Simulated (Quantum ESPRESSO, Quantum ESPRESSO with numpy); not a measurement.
## CdF2: |S| of electrons against n = N_ionised, fitted and tested on a withheld row

System: CdF2, 1 Cd and 2 F in the cell, space group Fm-3m. Cell as run: a = 3.753, b = 3.753, c = 3.753 Å, angles 60.0, 60.0, 60.0°, 3 atoms. From the study “CdF2: polar coupling, polarons and model mobilities”.

Method: DFT LDA, scalar-relativistic, plane waves, GBRV ultrasoft pseudopotentials (Quantum ESPRESSO 7.5). Settings shared by all rows: cutoff 45 Ry, fixed occupations. The relaxation-time mobilities include in-scattering, computed again from the inputs after a first pass without it. The continuum model cannot tell whether a carrier traps itself on a few atoms, as holes do in many halides and oxides. Two models stand side by side: the polaron model dresses the carrier and counts polar modes alone, while the relaxation-time model keeps the bare mass and adds acoustic and impurity scattering, so their mobilities need not agree. Hellwarth's formula also reads low where kT is well under the phonon energy, by about 3kT/2ħω. These are closed-form models on parabolic, isotropic bands, good for trends.

Parabolic valleys; elastic rates added, polar scattering with in-scattering (Rode's ladder).

Results; the value marked ? is withheld:

```tsv
n = N_ionised (cm⁻³)	|S| of electrons (μV/K)
1.000e15	908
1.000e16	?
1.000e17	516
1.000e18	328
1.000e19	159
1.000e20	52
```

Q: Fit the rows given and predict the |S| of electrons at n = N_ionised = 1.000e16 cm⁻³.

**Law.** For a non-degenerate semiconductor the Seebeck coefficient moves by (k/e) ln 10 = 198 μV/K for each decade of carriers, a straight line in log10 n. Only rows with |S| over 200 μV/K (a picked bound, near the onset of degeneracy) and past any maximum of |S| are used. In symbols, S = c0 + c1 log10 n, with |S| of electrons in μV/K.

**Fit.** Least squares on 3 rows: the means are 16.6667 for log10 n and 584 for the value; the sums about the means are Sxx = 4.66667 and Sxy = -904. So c1 = Sxy/Sxx = -193.71 and c0 = 584 − c1 × 16.6667 = 3812.57.

```tsv
n = N_ionised (cm⁻³)	log10 n	computed	fit	computed − fit
1.000e15	15	908	906.9	1.1
1.000e17	17	516	519.5	-3.5
1.000e18	18	328	325.8	2.2
```

The slope is -194 μV/K a decade, 98 % of the non-degenerate 198.

**Prediction.** At n = N_ionised = 1.000e16 cm⁻³, log10 n = 16, so the law predicts 713.2 μV/K. The computed value is 711 μV/K, 2.2 below the prediction (0.3 % of it). The row lies between fitted rows, so this is an interpolation.

Measured cost of this study's runs, whether or not they are used above (LDA, CdF2, 3 atoms, cutoff 45 Ry), on shared hosts:

| program | run | k-mesh | dense mesh | hardware | runs | wall time |
| --- | --- | --- | --- | --- | --- | --- |
| Quantum ESPRESSO's pw.x | SCF | 6×6×6 | – | 4 MPI ranks of Arm Neoverse V1 | 6 | 2.3 to 3.7 s each |
| Quantum ESPRESSO's pw.x | cell relaxation | 6×6×6 | – | 4 MPI ranks of Arm Neoverse V1 | 1 | 9.8 s |
| Quantum ESPRESSO's pw.x | states at fixed density | 18×18×18 | 18×18×18 | 4 MPI ranks of Arm Neoverse V1 | 1 | 19 s |
| Quantum ESPRESSO's pw.x | bands at fixed density | – | – | 4 MPI ranks of Arm Neoverse V1 | 10 | 1.1 to 15 s each |
| Quantum ESPRESSO's pw.x | relaxation of atoms | 6×6×6 | – | 4 MPI ranks of Arm Neoverse V1 | 2 | 12 to 14 s each |
| Quantum ESPRESSO's ph.x | phonons by linear response | 6×6×6 | – | 4 MPI ranks of Arm Neoverse V1 | 1 | 41 s |
| Quantum ESPRESSO's dynmat.x | zone-centre modes, IR and Raman | 6×6×6 | – | 1 thread of Arm Neoverse V1 | 2 | 0.45 s each |

Each time is that of one step. Some steps read the files of earlier runs, which need not all be listed here.

[Launcher and loader lines and one remark on files are left out of these logs.]

[Logs are printed without paths, hosts, clocks, repeated set-up lines and the standing remarks that a program may print on its own settings, such as how far it seeks lower states.]

[Hosts, paths, dates, database ids (printed as entryN), source tags and the programs' standing remarks are cut or masked in the printed files.]
